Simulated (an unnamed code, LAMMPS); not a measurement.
## A ladder of settings on glassy 65SnO2-35SiO2 (mol %) (60 atoms)

One fixed geometry of glassy 65SnO2-35SiO2 (mol %) (60 atoms) is solved on a ladder of settings. A setting counts as converged where the r.m.s. difference of forces stays under 1 % of the r.m.s. force.

Main program and level: unnamed code; Kohn-Sham DFT, PBE, PAW (set soft_2), plane waves.

**1. Set-up**

The cell holds 60 atoms: 13 Sn, 7 Si and 40 O. Its edges and angles: a = 9.248 Å, b = 9.248 Å, c = 9.248 Å, α = 90.0°, β = 90.0°, γ = 90.0°. 60 atoms (13 Sn, 7 Si, 40 O) placed at random at 4.63 g/cm³, melted at 4000 K for 10 ps at fixed volume with the Morse and Coulomb pair potential with partial charges (Pedone, Malavasi, Menziani, Cormack and Segre, J. Phys. Chem. B 110, 11780 (2006)). Quenched from 4000 K to 300 K at 10 K/ps and fixed volume, held 10 ps at zero pressure, then minimised at fixed cell.

Limits known from the start: The quench rate of 10 K/ps is orders of magnitude faster than experiment, which tends to freeze in extra defects. The network of bonds at the start is that of the classical potential that made the cell, and needn't be the one that DFT or experiment would give. Only the Γ point is sampled in the main run, in a cell whose shortest periodic width is 9 Å.

**2. The classical run that made the cell**

A classical potential supplies the starting structure, since it reaches far longer times than DFT.

This step: classical MD, Morse and Coulomb pair potential with partial charges (Pedone, Malavasi, Menziani, Cormack and Segre, J. Phys. Chem. B 110, 11780 (2006)) (LAMMPS 22 Jul 2025 - Update 4).

File in.lmp:

```
# melt-quench of Sn13Si7O40
units metal
atom_style charge
boundary p p p
region box block 0 9.4857 0 9.4857 0 9.4857
create_box 3 box
mass 1 118.7100   # Sn
mass 2 28.0850   # Si
mass 3 15.9990   # O
create_atoms 1 random 13 405875 NULL overlap 1.5 maxtry 2000
create_atoms 2 random 7 405882 NULL overlap 1.5 maxtry 2000
create_atoms 3 random 40 405889 NULL overlap 1.5 maxtry 2000
pair_style hybrid/overlay pedone 5.5 coul/long 8.0
pair_coeff * * coul/long
pair_coeff 1 3 pedone 0.079400 2.156770 2.633076 3   # Sn-O
pair_coeff 2 3 pedone 0.340554 2.006700 2.100000 1   # Si-O
pair_coeff 3 3 pedone 0.042395 1.379316 3.618701 22   # O-O
set type 1 charge 2.4
set type 2 charge 2.4
set type 3 charge -1.2
kspace_style pppm 1.0e-4
neigh_modify delay 0 every 1 check yes
thermo_style custom step time temp pe press density
thermo_modify norm yes
timestep 0.002
thermo 100
min_style cg
minimize 1e-4 1e-4 200 2000
reset_timestep 0
velocity all create 4000 405876 mom yes dist gaussian
fix lim all nve/limit 0.05
fix lan all langevin 4000 4000 0.2 405877 zero yes
thermo 500
run 1000 post no
# [... 10 lines left out ...]
thermo 1666
fix md all npt temp 300 300 0.2 iso 0 0 2
run 5000 post no
unfix md
thermo 100
min_style cg
minimize 0 1e-3 2000 20000
write_dump all custom glass.dump id type xs ys zs modify sort id
```

Command:

```sh
lmp -in in.lmp -log none -nocite
```

Numbers of over 12 decimals in the logs are rounded to 6 here.

Output:

```text
LAMMPS (22 Jul 2025 - Update 4)
Created orthogonal box = (0 0 0) to (9.4857 9.4857 9.4857)
Created 13 atoms
Created 7 atoms
Created 40 atoms
PPPM initialization ...
  G vector (1/distance) = 0.37837057
  grid = 10 10 10
  estimated relative force accuracy = 7.9924791e-05
   Step          Time           Temp          PotEng         Press         Density
         0   0              0             -3.9032312      676471.5       4.6299748
        76   0.152          0             -15.74135       11672.141      4.6299748
Minimization stats:
  Stopping criterion = energy tolerance
  Energy initial, next-to-last, final =
     -3.90323116715971  -15.7398668989581  -15.7413497573727
  Force two-norm initial, final = 235.21957 2.0237982
  Iterations, force evaluations = 76 102
   Step          Time           Temp          PotEng         Press         Density
[... 12 lines left out ...]
[... 1 line left out ...]
   Step          Time           Temp          PotEng         Press         Density
[... 12 lines left out ...]
   Step          Time           Temp          PotEng         Press         Density
[... 3 lines left out ...]
    194922   389.844        240.43743     -15.894012      5833.6238      4.9991241
    196000   392            336.44487     -15.892528     -2418.6051      4.9968811
   Step          Time           Temp          PotEng         Press         Density
    196000   392            336.44487     -15.892523     -2416.956       4.9968811
    196011   392.022        336.44487     -15.930398      1962.7178      4.9968811
Minimization stats:
  Stopping criterion = linesearch alpha is zero
  Energy initial, next-to-last, final =
     -15.8925234310451  -15.9303978544037  -15.9303978544037
  Force two-norm initial, final = 9.9495211 0.42352707
  Iterations, force evaluations = 11 57
```

**3. Plane-wave single point**

The first run fixes the reference, at a cutoff of 420 eV.

File input.yaml:

```yaml
crystal:
  lattice:
    - [9.2476, 0.0, 0.0]
    - [0.0, 9.2476, 0.0]
    - [0.0, 0.0, 9.2476]
  atoms:
    - { symbol: Sn, position: [0.67313, 0.81529, 0.91324] }
    - { symbol: Sn, position: [0.3299, 0.88697, 0.85476] }
    - { symbol: Sn, position: [0.19831, 0.24374, 0.84542] }
    - { symbol: Sn, position: [0.92454, 0.13091, 0.0539] }
    - { symbol: Sn, position: [0.773, 0.49963, 0.03949] }
    - { symbol: Sn, position: [0.82268, 0.83498, 0.26131] }
    - { symbol: Sn, position: [0.59779, 0.19608, 0.87423] }
    - { symbol: Sn, position: [0.3104, 0.20023, 0.16218] }
    - { symbol: Sn, position: [0.38016, 0.54836, 0.01768] }
    - { symbol: Sn, position: [0.49916, 0.84111, 0.51071] }
    - { symbol: Sn, position: [0.22013, 0.05089, 0.52119] }
    - { symbol: Sn, position: [0.3368, 0.54785, 0.34892] }
    - { symbol: Sn, position: [0.81426, 0.67223, 0.64225] }
    - { symbol: Si, position: [0.07032, 0.43894, 0.56187] }
    - { symbol: Si, position: [0.91107, 0.02432, 0.71391] }
    - { symbol: Si, position: [0.83969, 0.30588, 0.35435] }
    - { symbol: Si, position: [0.08397, 0.59535, 0.86427] }
    - { symbol: Si, position: [0.58812, 0.3793, 0.55949] }
    - { symbol: Si, position: [0.58322, 0.10946, 0.37456] }
    - { symbol: Si, position: [0.19996, 0.84855, 0.20322] }
    - { symbol: O, position: [0.53579, 0.98693, 0.88218] }
    - { symbol: O, position: [0.80498, 0.42484, 0.24] }
    - { symbol: O, position: [0.25304, 0.89233, 0.36423] }
    - { symbol: O, position: [0.77961, 0.27269, 0.97553] }
    - { symbol: O, position: [0.34003, 0.81613, 0.64627] }
    - { symbol: O, position: [0.75941, 0.1058, 0.72103] }
    - { symbol: O, position: [0.5659, 0.45622, 0.01466] }
    - { symbol: O, position: [0.14978, 0.31834, 0.65348] }
    - { symbol: O, position: [0.4518, 0.41421, 0.46795] }
    - { symbol: O, position: [0.01157, 0.03166, 0.57475] }
    - { symbol: O, position: [0.16431, 0.53338, 0.46042] }
    - { symbol: O, position: [0.94468, 0.3601, 0.47544] }
    - { symbol: O, position: [0.11953, 0.22416, 0.05416] }
    - { symbol: O, position: [0.7025, 0.50052, 0.57327] }
    - { symbol: O, position: [0.22632, 0.47926, 0.88168] }
    - { symbol: O, position: [0.46114, 0.0567, 0.49323] }
    - { symbol: O, position: [0.16004, 0.74629, 0.8825] }
    - { symbol: O, position: [0.26471, 0.68646, 0.17258] }
    - { symbol: O, position: [0.87945, 0.1646, 0.26164] }
    - { symbol: O, position: [0.86253, 0.73851, 0.44552] }
    - { symbol: O, position: [0.54635, 0.31244, 0.70722] }
    - { symbol: O, position: [0.665, 0.9548, 0.36247] }
    - { symbol: O, position: [0.45985, 0.72821, 0.93714] }
    - { symbol: O, position: [0.2711, 0.96142, 0.08426] }
    - { symbol: O, position: [0.32957, 0.41692, 0.18282] }
    - { symbol: O, position: [0.7871, 0.96683, 0.04294] }
    - { symbol: O, position: [0.98185, 0.53962, 0.98682] }
    - { symbol: O, position: [0.38614, 0.22612, 0.95362] }
    - { symbol: O, position: [0.02776, 0.86796, 0.19768] }
    - { symbol: O, position: [0.01142, 0.55766, 0.69891] }
    - { symbol: O, position: [0.21876, 0.17985, 0.35322] }
    - { symbol: O, position: [0.67631, 0.24889, 0.4363] }
    - { symbol: O, position: [0.48686, 0.69069, 0.37272] }
    - { symbol: O, position: [0.7318, 0.70678, 0.11673] }
    - { symbol: O, position: [0.50781, 0.14863, 0.23052] }
    - { symbol: O, position: [0.75236, 0.6205, 0.84912] }
    - { symbol: O, position: [0.00038, 0.10471, 0.84688] }
    - { symbol: O, position: [0.88506, 0.85758, 0.75923] }
    - { symbol: O, position: [0.63465, 0.79659, 0.66054] }
    - { symbol: O, position: [0.26457, 0.06451, 0.74138] }
kpoints:
  mp_grid: { grid: [1, 1, 1] }
hamiltonian:
  xc: pbe
scf:
  occupations: { method: fixed }
output:
  forces: true
  stress: true
  populations: intrinsic
  dos:
    method: { smearing: { sigma: 0.15 } }
    de: 0.1
    projected: { site_lists: { O: [O], Si: [Si], Sn: [Sn] } }
  eigenvalues: true
  write_density: true
  write_potential: true
  volumetric_format: npy
```

Command:

```sh
dft run input.yaml --threads 4 --pin off --max-ram 8192MiB --backend cpu --events-out ev --progress --plain --runs-dir out
```

Output:

```text
Engine: dft, x86_64-unknown-linux-gnu
Pseudopotentials: kind: paw
Pseudopotential: Sn, paw, valence charge 14, recommended cutoff 420 eV (normal), Sn.paw
Pseudopotential: Si, paw, valence charge 4, recommended cutoff 420 eV (normal), Si.paw
Pseudopotential: O, paw, valence charge 6, recommended cutoff 420 eV (normal), O.paw
[... 5 lines on functional and potentials left out ...]
Crystal: 60 atoms, lattice volume = 790.837 Å³
Basis set: ecut = 420 eV, 15515 PW (Γ), exchange–correlation on 128×128×128 points (8 copies of the dense FFT grid, shifted against one another)
Bands: 285, of which v1, the nominal top of the filled ones, is band 225 counted from 1 (224 counted from 0)
Symmetry: 1 space group operations
Space group: P1 (ITA 1), of the structure as read, at distance tolerance 9.2e-5 Å
k-points: 1
[... 7 lines on functional and potentials left out ...]
Initial density: superposition of atomic densities (neutral atoms: chi_scale 0, normalization atom), corrected by the library's trained network
Initial wavefunctions: pseudopotential atomic-orbital guess
Functional: x = pbe(κ = 0.804, μ = 0.219515), c = pbe(β = 0.066725)
SCF iter   1: F=—  HF=-105469.383096 eV  |F-HF|=—  |Δ(HF+E_count)|=         —  Δρ=3.61e-3  dr2=1.04e-1  ethr=1.77e-3  ⟨swp⟩=4.0  Hψ=1053  notcnv=0  defer=58
preconditioner: auto → Resta (q_TF=auto, 2.484 Å⁻¹)  ε∞=3.3  [insulator: Δε(μ)=1.150 eV  Ē_g=18.453 eV  n_scr=202 (ndim 8)  ℏωp=28.0 eV  f_vac=0.121  ε∞_Penn≈3.3]
SCF iter   2: F=—  HF=-105469.381671 eV  |F-HF|=—  |Δ(HF+E_count)|=   1.42e-3  Δρ=1.83e-3  dr2=1.75e-2  ethr=2.32e-5  ⟨swp⟩=3.0  Hψ=531  notcnv=0  defer=58
SCF iter   3: F=—  HF=-105469.381972 eV  |F-HF|=—  |Δ(HF+E_count)|=   3.01e-4  Δρ=7.91e-4  dr2=5.01e-3  ethr=3.88e-6  ⟨swp⟩=2.0  Hψ=361  notcnv=0  defer=58
SCF iter   4: F=—  HF=-105469.382415 eV  |F-HF|=—  |Δ(HF+E_count)|=   4.42e-4  Δρ=3.29e-4  dr2=8.19e-4  ethr=1.11e-6  ⟨swp⟩=2.0  Hψ=361  notcnv=0  defer=58
SCF iter   5: F=—  HF=-105469.382387 eV  |F-HF|=—  |Δ(HF+E_count)|=   2.74e-5  Δρ=1.33e-4  dr2=1.43e-4  ethr=1.82e-7  ⟨swp⟩=2.0  Hψ=380  notcnv=0  defer=54
SCF iter   6: F=—  HF=-105469.382448 eV  |F-HF|=—  |Δ(HF+E_count)|=   6.08e-5  Δρ=5.88e-5  dr2=2.67e-5  ethr=3.18e-8  ⟨swp⟩=2.0  Hψ=362  notcnv=0  defer=52
SCF iter   7: F=—  HF=-105469.383951 eV  |F-HF|=—  |Δ(HF+E_count)|=   1.50e-3  Δρ=2.07e-5  dr2=3.44e-6  ethr=5.93e-9  ⟨swp⟩=2.0  Hψ=386  notcnv=0  defer=52
SCF iter   8: F=—  HF=-105469.383953 eV  |F-HF|=—  |Δ(HF+E_count)|=   1.98e-6  Δρ=9.25e-6  dr2=6.96e-7  ethr=7.65e-10  ⟨swp⟩=2.0  Hψ=368  notcnv=0  defer=52
SCF iter   9: F=—  HF=-105469.383953 eV  |F-HF|=—  |Δ(HF+E_count)|=   5.51e-7  Δρ=4.22e-6  dr2=1.36e-7  ethr=1.55e-10  ⟨swp⟩=2.0  Hψ=368  notcnv=0  defer=52
SCF iter  10: F=-105469.383953 eV  HF=-105469.383953 eV  |F-HF|=1.73e-8  |Δ(HF+E_count)|=   4.95e-8  Δρ=1.53e-6  dr2=1.82e-8  ethr=2.22e-11  ⟨swp⟩=19.0  Hψ=2465  notcnv=0
SCF 1 converged in 10 iterations: F = -105469.383953 eV  dr2 = 1.82e-8
  greatest PAW one-centre occupation: 0.996 electrons in one spin orbital (limit 2), on the Sn atom at site 7 (counted from 0), in its partial waves of l = 2
SCF converged after 10 iterations
Free energy (F): -105469.383953 eV
Harris-Foulkes:  -105469.383953 eV  (|F-HF|=1.73e-8)
Internal energy: -105469.383953 eV  (E = F + TS)
E sigma→0 (E₀):  -105469.383953 eV
Fermi energy:    6.649307 eV
--- Per-component energies (eV) ---
  E_band       = -2015.699716
  E_kinetic    = 9849.120622
  E_local      = -32880.101590  (includes V_loc(G=0)·N_el)
  E_nonlocal   = 1722.357361
  E_hartree    = 15465.537022
  E_xc         = -8278.848584
  E_vxc        = -5313.861777  (∫ρ·V_xc dr)
  E_paw        = -63859.339696  (= ΣΔE_a)
  E_vpaw       = -6324.387410  (= ΣTr[D̂ρ^β])
  E_aug_tail   = 0.099904  (compensation charges beyond the density's cutoff)
  E_ewald      = -27488.208992
  E_smearing   = -0.000000  (= −TS)
  E_closure    = 0.000000  (closes the sum)
  Σ components = -105469.383953   (vs F -105469.383953, Δ=0.00e0)
--- Forces (eV/Å), atoms counted from 1 ---
  atom   1  Sn     1.12288379     0.35499787    -0.52010710
  atom   2  Sn    -0.39408735    -0.52140610     0.18967350
  atom   3  Sn    -1.33055393    -0.03229025    -0.22058670
  atom   4  Sn    -0.37203881    -0.73693404    -0.28952974
  atom   5  Sn     0.58282250    -0.05991004     0.14237675
  atom   6  Sn     0.53454353     0.20283566     0.11184721
  atom   7  Sn     1.72328399    -0.42288799    -0.73296089
  atom   8  Sn     0.25052285    -2.06637619     1.43086513
  atom   9  Sn    -0.24439736     0.93203678    -0.28942113
  atom  10  Sn    -0.00612528     0.04160251     0.04905562
  atom  11  Sn    -0.22413354    -0.98513673    -0.94691018
  atom  12  Sn     0.32228507     0.76076062     1.07906626
  atom  13  Sn    -0.72731916     0.99364613    -0.54296359
  atom  14  Si    -0.14956448     0.24886695     1.42447689
[...]
atom  59  O      0.57476463    -0.19941346     1.16326451
  atom  60  O      0.36961064     0.53721038    -0.12537104
  max |Σ_I F_I| component: 1.93e-5 eV/Å
--- Stress (GPa, compression-positive) ---
        7.938640      -1.200629       1.751815
       -1.200629       7.183041      -1.497374
        1.751814      -1.497374       4.913300
  P = ⅓ Tr σ = 6.6783 GPa (66.783 kbar)
--- Band table (eV) ---
  k-point 0: bands = ["-15.3481", "-15.2711", "-15.2087", "-14.9932", [... 269 levels ...], "16.1051", "16.1927", "16.2780", "16.3259", "16.3716", "16.4206", "16.5015", "16.5241", "16.6766", "16.6951", "16.7982", "16.8882"]
--- intrinsic populations: 60 sites ---
  site symbol       q [e]
     0     Sn     12.2824
     1     Sn     12.2674
     2     Sn     12.2426
[...]
59      O      6.8386
  spilling = 0.000000 (of n_electrons = 450.000000)
```

Wall time 3.6 s (4 threads of AMD EPYC 9R45, shared host); peak memory 1.1 GiB; 13 s of CPU time.

Numbers from this run:

```yaml
free_energy: -105469.3840 eV
free_energy_per_atom: -1757.8231 eV/atom
scf_cycles: 10
pressure: 6.678 GPa
r_m_s_force_component: 0.775 eV/Å
longest_force: 2.526 eV/Å
fermi_energy: 6.649 eV
spacing_of_highest_filled_and_lowest_empty_level: 0.9539 eV
```

The r.m.s. force component of 0.78 eV/Å and the pressure of 6.7 GPa set the scale for the differences below.

**4. Support functions low**

The cell is solved in localised support functions.

This step: Kohn-Sham DFT, PBE, PAW (set soft_2), localised support functions (low) (unnamed code).

input.yaml, the sections that differ from step 3:

```yaml
scf:
  occupations: { method: fixed }
  eigensolver: { kind: { support_functions: { accuracy: low } } }
  max_iter: 150
output:
  forces: true
  stress: true
  populations: true
  dos:
    method: { smearing: { sigma: 0.15 } }
    de: 0.1
    projected: { site_lists: { O: [O], Si: [Si], Sn: [Sn] } }
  eigenvalues: true
# crystal, kpoints, hamiltonian: as in step 3
```

Output:

```text
Warning: scf.eigensolver.kind.support_functions: disabling space-group detection — the functions' gradient is summed over unrotated k-points, so no spatial operation reduces the k-mesh or symmetrises the density; time reversal is kept, so that k and −k are solved as one point where they differ and the mesh holds both, and exact exchange and, on two spinor components, a DFT+U term hold to it where the run has them: [...]
settings of this run that can trade accuracy for cost: scf.eigensolver.kind.support_functions; scf.eigensolver.kind.support_functions.accuracy: low [...]
[...]
Crystal: 60 atoms, lattice volume = 790.837 Å³
Basis set: ecut = 420 eV, 15515 PW (Γ), exchange–correlation on 144×144×144 points (8 copies of the dense FFT grid, shifted against one another)
Bands: 270, of which v1, the nominal top of the filled ones, is band 225 counted from 1 (224 counted from 0)
Symmetry: 1 space group operations
k-points: 1
[...]
SCF iter   1: F=—  HF=-105425.757220 eV  |F-HF|=—  |Δ(HF+E_count)|=         —  Δρ=1.12e-1  dr2=7.92e1  ethr=1.00e-1
[...]
SCF iter  11: F=—  HF=-105469.729640 eV  |F-HF|=—  |Δ(HF+E_count)|=   2.39e-3  Δρ=5.22e-5  dr2=2.58e-5  ethr=3.39e-8  κ⁻¹=3.2e-5(r=7)
SCF iter  12: F=-105469.731491 eV  HF=-105469.731489 eV  |F-HF|=2.09e-6  |Δ(HF+E_count)|=   1.85e-3  Δρ=2.65e-5  dr2=7.98e-6  ethr=5.73e-9
SCF 1 converged in 12 iterations: F = -105469.754523 eV  dr2 = 7.98e-6
[...]
output.dos: on the support functions the solved levels are converged up to 7.515 eV from the Fermi level, so that the curves end at 6.653 eV, below the run's highest bands: a larger scf.n_extra_bands or scf.max_iter (beside forces or a stress its default or more) can extend them
SCF converged after 12 iterations
Stability not checked: this state was not tested for a lower state beside it, because the mixer in use, unlike msr1, does not test its closes by its own steps (another_mixer; see scf.mixing.algorithm and scf.lower_state_search)
Free energy (F): -105469.754523 eV
[...]
Internal energy: -105469.754523 eV  (E = F + TS)
E sigma→0 (E₀):  -105469.754523 eV
Fermi energy:    6.648647 eV
[...]
Σ components = -105469.754523   (vs F -105469.754523, Δ=0.00e0)
--- Forces (eV/Å), atoms counted from 1 ---
  atom   1  Sn     1.12281759     0.35336278    -0.52181761
  atom   2  Sn    -0.39384146    -0.52115401     0.19081061
  atom   3  Sn    -1.33325777    -0.03405432    -0.22246448
  atom   4  Sn    -0.37475632    -0.73734607    -0.29081621
[...]
atom  60  O      0.36730885     0.53877656    -0.12412746
  max |Σ_I F_I| component: 3.00e-3 eV/Å
--- Stress (GPa, compression-positive) ---
        7.897837      -1.201388       1.751465
       -1.201390       7.144355      -1.495953
        1.751465      -1.495951       4.868877
  P = ⅓ Tr σ = 6.6370 GPa (66.370 kbar)
--- Band table (eV) ---
[...]
--- Löwdin populations: 60 sites ---
  site symbol       q [e]
     0     Sn     12.2672
     1     Sn     12.2522
     2     Sn     12.2265
[...]
59      O      6.7803
  spilling = 0.007408 (of n_electrons = 450.000000)
[...]
```

Run time: 49 s. Hardware: 4 threads; peak memory 2.3 GiB; 3.1 min of CPU time.

The program notes that the band table was not solved further than the SCF left it and it switched symmetry off.

Keys that differ from the reference: support_functions.accuracy = "low" and scf.max_iter = 150.

Forces differ from the reference by 2.1 meV/Å r.m.s., 0.28 % of their size, well within a tolerance of 1 %; the energy by -6.2 meV/atom and the pressure by -0.041 GPa.

(Continued in part 2 of 3.)

[Logs are printed without paths, hosts, clocks, repeated set-up lines and the standing remarks that a program may print on its own settings, such as how far it seeks lower states.]

[Hosts, paths, dates, database ids (printed as entryN), source tags and the programs' standing remarks are cut or masked in the printed files.]
